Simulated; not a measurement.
## PtS2 (P-3m1): in-plane stress against strain, fitted and tested on a withheld row

System: PtS2 (P-3m1), 2 S and 1 Pt in the cell. From the study “PtS2 (P-3m1): modes against biaxial strain in the (0001) plane, that of a and b”.

Method: DFT PBE+D3(BJ), scalar-relativistic, plane waves, PAW; PAW set soft_1. Settings shared by all rows: cutoff 420 eV. Spin-orbit coupling is left out, which can matter for the heavy elements here. Only the zone centre was solved, so an instability at another wavevector cannot show here.

Stress is positive in compression; energies are extrapolated to zero smearing, and E0 is that at rest; the edges not held and the atoms are relaxed in each cell.

The table, with one value held back:

```csv
strain (%),in-plane stress (GPa)
-4,9.25
-3,7.15
-2,4.87
-1,2.46
0,0.00
1,-2.41
2,-4.80
3,-7.09
4,?
```

**Question.** What in-plane stress should the row at strain = 4 % hold? Fit a suitable law to the other rows.

**Law.** Hooke's law makes the stress proportional to the strain at first, and higher-order elasticity bends the line, so a cubic is fitted; stress is positive in compression. In symbols, σ = c0 + c1 x + c2 x² + c3 x³, x in %, with in-plane stress in GPa.

**Fit.** Least squares on 8 rows gives c0 = 0.021234, c1 = -2.4551, c2 = 8.9827e-4 and c3 = 0.0093687.

```csv
strain (%),computed,fit,computed − fit
-4,9.25,9.256,-0.006
-3,7.15,7.142,0.008
-2,4.87,4.860,0.010
-1,2.46,2.468,-0.008
0,0.00,0.021,-0.021
1,-2.41,-2.424,0.014
2,-4.80,-4.810,0.010
3,-7.09,-7.083,-0.007
```

The slope at zero strain gives a biaxial modulus of −100 c1 = 246 GPa in the (0001) plane, that of a and b.

**Prediction.** At strain = 4 % the law predicts -9.185 GPa. The computed value is -9.19 GPa, within one unit of its last digit of the prediction. The row lies beyond the fitted rows, so this is an extrapolation. The miss is of the size of the rounding of the printed values.

Measured cost of this study's runs, whether or not they are used above (PBE+D3(BJ), PtS2, 3 atoms, cutoff 420 eV), all on 4 threads of Arm Neoverse V1, shared host:

| run | k-mesh | runs | wall time |
| --- | --- | --- | --- |
| cell relaxation | 6×6×4 | 1 | 2.9 s |
| cell relaxation | 12×12×8 | 10 | 4.8 to 15 s each |
| DFPT phonons | 12×12×8 | 9 | 32 to 38 s each |

[Logs are printed without paths, hosts, clocks, repeated set-up lines and the standing remarks that a program may print on its own settings, such as how far it seeks lower states.]

[Hosts, paths, dates, database ids (printed as entryN), source tags and the programs' standing remarks are cut or masked in the printed files.]
